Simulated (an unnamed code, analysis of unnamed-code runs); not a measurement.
# The vacancy V_O in Al2O3 (R-3c) at charge 0, part 2 of 2

How does the lattice of Al2O3 (R-3c) respond to V_O at charge 0, and which states lie at the filling edge? The model is a cell of 80 host atoms with 1 O taken out.

unnamed code; plane-wave PAW DFT, PBE; relaxation and single points of a defect supercell.

So far: The structure; Relaxation, PBE.

## (3) Levels and charges at this geometry

Level of this step: plane-wave PAW DFT, PBE; single point of a neutral defect supercell on the structure relaxed with PBE; PAW set soft_1 (unnamed code).

This run also reports how far each state near the gap is spread.

Input file q0.point/input.yaml:

```yaml
crystal:
  checkpoint: "../q0.relax_smeared.run"
  host: checkpoint
basis:
  ecutwfc: 420
  xc_grid: 2
hamiltonian:
  xc: pbe
  pseudopotentials: { kind: paw, paw: { folder: soft_1 } }
kpoints:
  mp_grid: { grid: [1, 1, 1] }
scf:
  occupations: { method: fermi_dirac, width: 0.01 }
  max_iter: 60
output:
  forces: true
  eigenvalues: true
  charged_corrections:
    epsilon: [3.29, 3.29, 3.26]
    static_epsilon: [9.66, 9.66, 11.75]
    defect_position: [0.625, 0.278075, 0.471925]
  eigenstates: { localisation: true }
  populations: true
  band_densities: [{ bands: [v1, v1] }, { bands: [c1, c1] }]
  write_density: true
  write_potential: true
  volumetric_format: npy
checkpoint:
  read: "../q0.relax_smeared.run"
  write: "../q0.point.run"
  compress: false
  write_wavefunctions: false
  write_every: 100000
```

Run with:

```bash
dft run input.yaml --threads 4 --pin off --max-ram 11304MiB --backend cpu --events-out ev --progress --plain --runs-dir out
```

Numbers of over 12 decimals in the logs are rounded to 6 here.

The program printed:

```text
[...]
crystal.checkpoint: the structure is that of <dir>, a `relax` run, at its step 6: its result, under pbe at a charge of 0 e; 79 atoms read, 0 with a starting moment; crystal.structure_sha256 for this input is
[...]
Crystal: 79 atoms, lattice volume = 700.532 Å³
Basis set: ecut = 420 eV, 13721 PW (Γ), exchange–correlation on 144×144×144 points (8 copies of the dense FFT grid, shifted against one another)
Bands: 268, of which v1, the nominal top of the filled ones, is band 189 counted from 1 (188 counted from 0)
Symmetry: 1 space group operations
[...]
k-points: 1
[...]
SCF iter   1: F=—  HF=-43985.313217 eV  |F-HF|=—  |Δ(HF+E_count)|=         —  Δρ=2.76e-6  dr2=4.64e-8  ethr=3.88e-11  ⟨swp⟩=4.0  Hψ=634  notcnv=0
[...]
SCF iter   2: F=-43985.313217 eV  HF=-43985.313217 eV  |F-HF|=2.84e-9  |Δ(HF+E_count)|=  9.46e-11  Δρ=1.24e-6  dr2=1.13e-8  ethr=1.23e-11  ⟨swp⟩=7.0  Hψ=1254  notcnv=0
SCF 1 converged in 2 iterations: F = -43985.313217 eV  dr2 = 1.13e-8
[...]
SCF converged after 2 iterations
Free energy (F): -43985.313217 eV
[...]
Internal energy: -43985.313217 eV  (E = F + TS)
E sigma→0 (E₀):  -43985.313217 eV
Fermi energy:    11.418246 eV
[...]
--- Forces (eV/Å), atoms counted from 1 ---
  atom   1  Al    -0.00087398     0.00083517     0.00014364
  atom   2  Al     0.00046214     0.00028594    -0.00046376
  [... 13 atoms left out ...]
  atom  16  O      0.00151169     0.00434048    -0.00088971
  [... 1 atom left out ...]
  atom  18  O      0.00144497    -0.00104764     0.00228073
  [... 22 atoms left out ...]
  atom  41  Al    -0.00035582    -0.00189350    -0.00017878
  [... 3 atoms left out ...]
  atom  45  O     -0.00061798    -0.00060558     0.00136742
  [... 6 atoms left out ...]
  atom  52  Al     0.00015856     0.00021893    -0.00092052
  atom  53  Al    -0.00003623     0.00102393     0.00062081
  [... 2 atoms left out ...]
  atom  56  O      0.00073301    -0.00013453    -0.00131031
  atom  57  O      0.00090129    -0.00126334    -0.00069938
  [... 21 atoms left out ...]
  atom  79  O     -0.00388016    -0.00022813     0.00054261
  max |Σ_I F_I| component: 5.25e-6 eV/Å
--- Band table (eV) ---
[...]
--- Löwdin populations: 79 sites ---
  site symbol       q [e]
     0     Al      1.7298
     1     Al      1.9751
  [... 13 atoms left out ...]
    15      O      6.7867
  [... 1 atom left out ...]
    17      O      6.7869
  [... 22 atoms left out ...]
    40     Al      1.9748
  [... 3 atoms left out ...]
    44      O      6.7904
  [... 6 atoms left out ...]
    51     Al      1.8452
    52     Al      1.8451
  [... 2 atoms left out ...]
    55      O      6.7904
    56      O      6.7869
  [... 21 atoms left out ...]
    78      O      6.7866
  spilling = 0.007670 (of n_electrons = 378.000000)
--- Band densities, each state counted as filled ---
  window                                       electrons  max residual (eV)  cut levels
  bands: [v1, v1]                               2.000000             2.3e-9           0
  bands: [c1, c1]                               2.000000             2.2e-5           0
```

It took 3.8 s on 4 threads of Arm Neoverse V2, shared host; peak memory 0.86 GiB.

From eigenstates.tsv, first k-point; energies on the run's zero. The participation number counts the atoms that a state is spread over, of 79; bands count from 0.

```tsv
spin	band	energy (eV)	occupation	participation	largest share on	share
both	183	6.993	2.00	29.5	O19	0.07
both	184	7.011	2.00	32.4	O25	0.07
both	185	7.150	2.00	45.3	O9	0.04
both	186	7.177	2.00	48.0	O38	0.03
both	187	7.200	2.00	44.1	O25	0.04
both	188	9.477	2.00	9.5	Al2	0.20
both	189	13.359	0.00	78.0	O39	0.02
both	190	14.179	0.00	9.7	Al41	0.19
both	191	14.352	0.00	11.8	Al2	0.13
both	192	14.798	0.00	17.7	Al2	0.11
both	193	15.681	0.00	62.8	O19	0.02
```

Under PBE at the zone centre alone, the highest filled state is spread over 10 of 79 atoms, and the lowest empty one, 3.88 eV above it, is spread over 78 of 79 atoms.

Löwdin populations of the atoms near the centre, and their excess over far atoms of the same element, which can also hold differences between inequivalent host sites (the log counts sites from 0):

```tsv
atom	distance from the centre (Å)	electrons	excess
Al2	1.78	1.975	0.248
Al41	1.79	1.975	0.247
Al52	2.00	1.845	0.118
Al53	2.01	1.845	0.118
O16	2.53	6.787	-0.002
O79	2.53	6.787	-0.002
O18	2.63	6.787	-0.002
O57	2.65	6.787	-0.002
```

Smooth density of the highest filled band in the bc plane at fractional x = 0.625, through the centre, with atoms of Al and O within 0.45 Å of it.

Ten steps, logarithmic in the rise over the least value, from '_' (0.00 Å⁻³) to '@' (0.18 Å⁻³), each cell a mean:
```
________________::::______________________..::::..________
__________________....______________________......________
__________________________________________________________
__________________________________________________________
__________________________________________________________
__________________________________________________________
________________..________________________________________
______..::----::..::::____________________________________
____..--++******==......__________________________________
____--++##%%%%%%##++::____________________________________
____--**%%%%@@@@%%##++--__________________________________
____::**%%@@@@@@@@@@##++--________________________________
__....==**%%@@@@@@@@@@##++::....____________::..__________
__..::..==**%%@@@@@@@@%%**==..--::__....____..::__________
____....__--**##%%@@@@%%##++::::::..__..__________________
______..____::++**##%%%%##++--__....______________________
______________..--==++****++--____________________________
________________....::----::..____________________________
________________..----..__________________________________
__________________..::::..________________________________
__________________________________________________________
__________________....____________________________________
__________________________________________________________
________________..________________________......__________
```
Columns run along b (10.4 Å), rows up along c (10.4 Å). Atoms in or near the plane, at fractional coordinates: Al at (0.07, 0.07), Al at (0.18, 0.18), Al at (0.07, 0.58), Al at (0.18, 0.68), O at (0.28, 0.97), Al at (0.57, 0.07), Al at (0.68, 0.18), O at (0.78, 0.47), Al at (0.57, 0.57), Al at (0.68, 0.68), O at (0.78, 0.97).

Smooth density of the lowest empty band in the bc plane at fractional x = 0.625, through the centre, with atoms of Al and O within 0.45 Å of it.

Ten steps, logarithmic in the rise over the least value, from '0' (0.00 × 1e-2 Å⁻³) to '9' (3.49 × 1e-2 Å⁻³), each cell a mean:
```
23455359983233223455269962343
11134425884233211245436862233
21113442231244311124442331343
43223444322345432234544323444
44445554333444444445554334444
44555554312344444555553223444
43444444301234434555553111344
43221122210134444555554211245
43200221111245555555555421245
43113454310245555554444543455
53124566541135554553143344455
54214667764113554443378723445
33212567776410233344279962333
10110256777630011134336862232
21011024667642001113332321343
33233311345542012233443333444
44455542012321024455543344554
44555554200000024555553123444
43455554310122223555553111344
44455544310134444455444211245
55555554421135555555555421245
55555434443245555554344544455
55554233233345554543133344455
55555268742344444553378623445
```
Columns run along b (10.4 Å), rows up along c (10.4 Å). Atoms in or near the plane, at fractional coordinates: Al at (0.07, 0.07), Al at (0.18, 0.18), Al at (0.07, 0.58), Al at (0.18, 0.68), O at (0.28, 0.97), Al at (0.57, 0.07), Al at (0.68, 0.18), O at (0.78, 0.47), Al at (0.57, 0.57), Al at (0.68, 0.68), O at (0.78, 0.97).

Valence density in the bc plane at fractional x = 0.625, through the centre, with atoms of Al and O within 0.45 Å of it. It is the smooth field of the valence electrons, not physical close to the nuclei.

Ten steps, logarithmic in the rise over the least value, from '_' (0.1 e/Å³) to '@' (7.5 e/Å³), each cell a mean:
```
--==--::::--**@@@@%%++::__..--====--..::++%%@@@@##==..__::
--++++--::..--**%%%%**--....::==++==::..::++##%%##++::__..
::======::____::==++++--..__..--====--..__..--++++==::____
__::----::..____..::::::______..------::______..::::..____
__..::::::........______________..::::::........__________
....::........::----..________....::......::----::..______
..::::::..__..--======::........::::..____::--====--::....
::::::::..____::==++++==::..::::::::::..__..--==++==--::..
..::::::::......::--====--::..::::::::::......----==--::..
__..................::::::::..__....::::----::::..::::::..
..____..............____......______::--++**++==..____....
::::..........::....______..::::::....--**%%@@##==..____::
--==--::......::::::..____..--====--::::++%%@@@@##==..__::
--++++--::......::::....__..--==++==--..::++##%%##++::__..
::======::..____........____..--====--..__..--++++==::____
__::----::..________....______..------::______..::::..____
__..::::::..........__________....::::::........__________
....::........::----::..____......::......::----::..______
..::::::..__..--==++==--......::::::..____::--====--::....
::::::::..____::==++++==::..::::::::::..__..--==++==--::..
..::::::::......::--====--::..::::::::::......----==--::..
__....::::------::..::::::::..__....::::----::....::::::..
..____..--==****++::______....______::--++**++==..____....
::::....::++##%%%%**::____..::::::....--**%%%%##==..____::
```
Columns run along b (10.4 Å), rows up along c (10.4 Å). Atoms in or near the plane, at fractional coordinates: Al at (0.07, 0.07), Al at (0.18, 0.18), Al at (0.07, 0.58), Al at (0.18, 0.68), O at (0.28, 0.97), Al at (0.57, 0.07), Al at (0.68, 0.18), O at (0.78, 0.47), Al at (0.57, 0.57), Al at (0.68, 0.68), O at (0.78, 0.97).

From the caveats of place-levels on the PBE run of this state at the zone centre alone, each cut to its opening words:

- charge 0: its only k-point is the zone centre, where a defect's energies can be off by tenths of an eV or more

## (4) What came out

```
charge                                                                 : 0
total moment                                                           : none, the run has no spin polarisation
energy gained in the first finished relaxation of this state as set up : 1.71 eV, from the randomly displaced start
largest displacement from the ideal sites                              : 0.09 Å
atoms nearest to the centre                                            : Al 1.78, Al 1.79, Al 2.00, Al 2.01, O 2.53, O 2.53 Å
highest filled state at the first k-point                              : spread over 10 of 79 atoms
lowest empty state at the first k-point                                : 3.88 eV above it, spread over 78 of 79 atoms
```

At charge 0 the cell relaxes by 1.71 eV from its start (a figure that depends in part on that start) in its first finished relaxation; after the last one (PBE) atoms stand up to 0.09 Å from the ideal sites; at the first k-point the highest filled state is spread over 10 of 79 atoms and the lowest empty one lies 3.88 eV above it. place-levels (PBE) holds charge 0 at 0 μB, and puts (+1/0) at 2.73 eV above the valence top, with a gap of 5.85 eV. The energy fell by 1.713 eV from the randomly displaced start; against the sites as typed, Al2 ends farthest off, by 0.09 Å, once the mean shift is taken out. What this leaves open: sampling at the zone centre alone can move energies of charged and open-shell states by tenths of an eV or more in cells of this size; PBE makes the gap too small and tends to spread out bound carriers.

[Logs are printed without paths, hosts, clocks, repeated set-up lines and the standing remarks that a program may print on its own settings, such as how far it seeks lower states.]

[Hosts, paths, dates, database ids (printed as entryN), source tags and the programs' standing remarks are cut or masked in the printed files.]

[A defect's name tells the site on which it was built; relaxed atoms can leave that site.]

[For some hosts the program warned that the k-mesh of the response run may be too coarse for force constants and the static dielectric constant; such warnings are not shown here.]
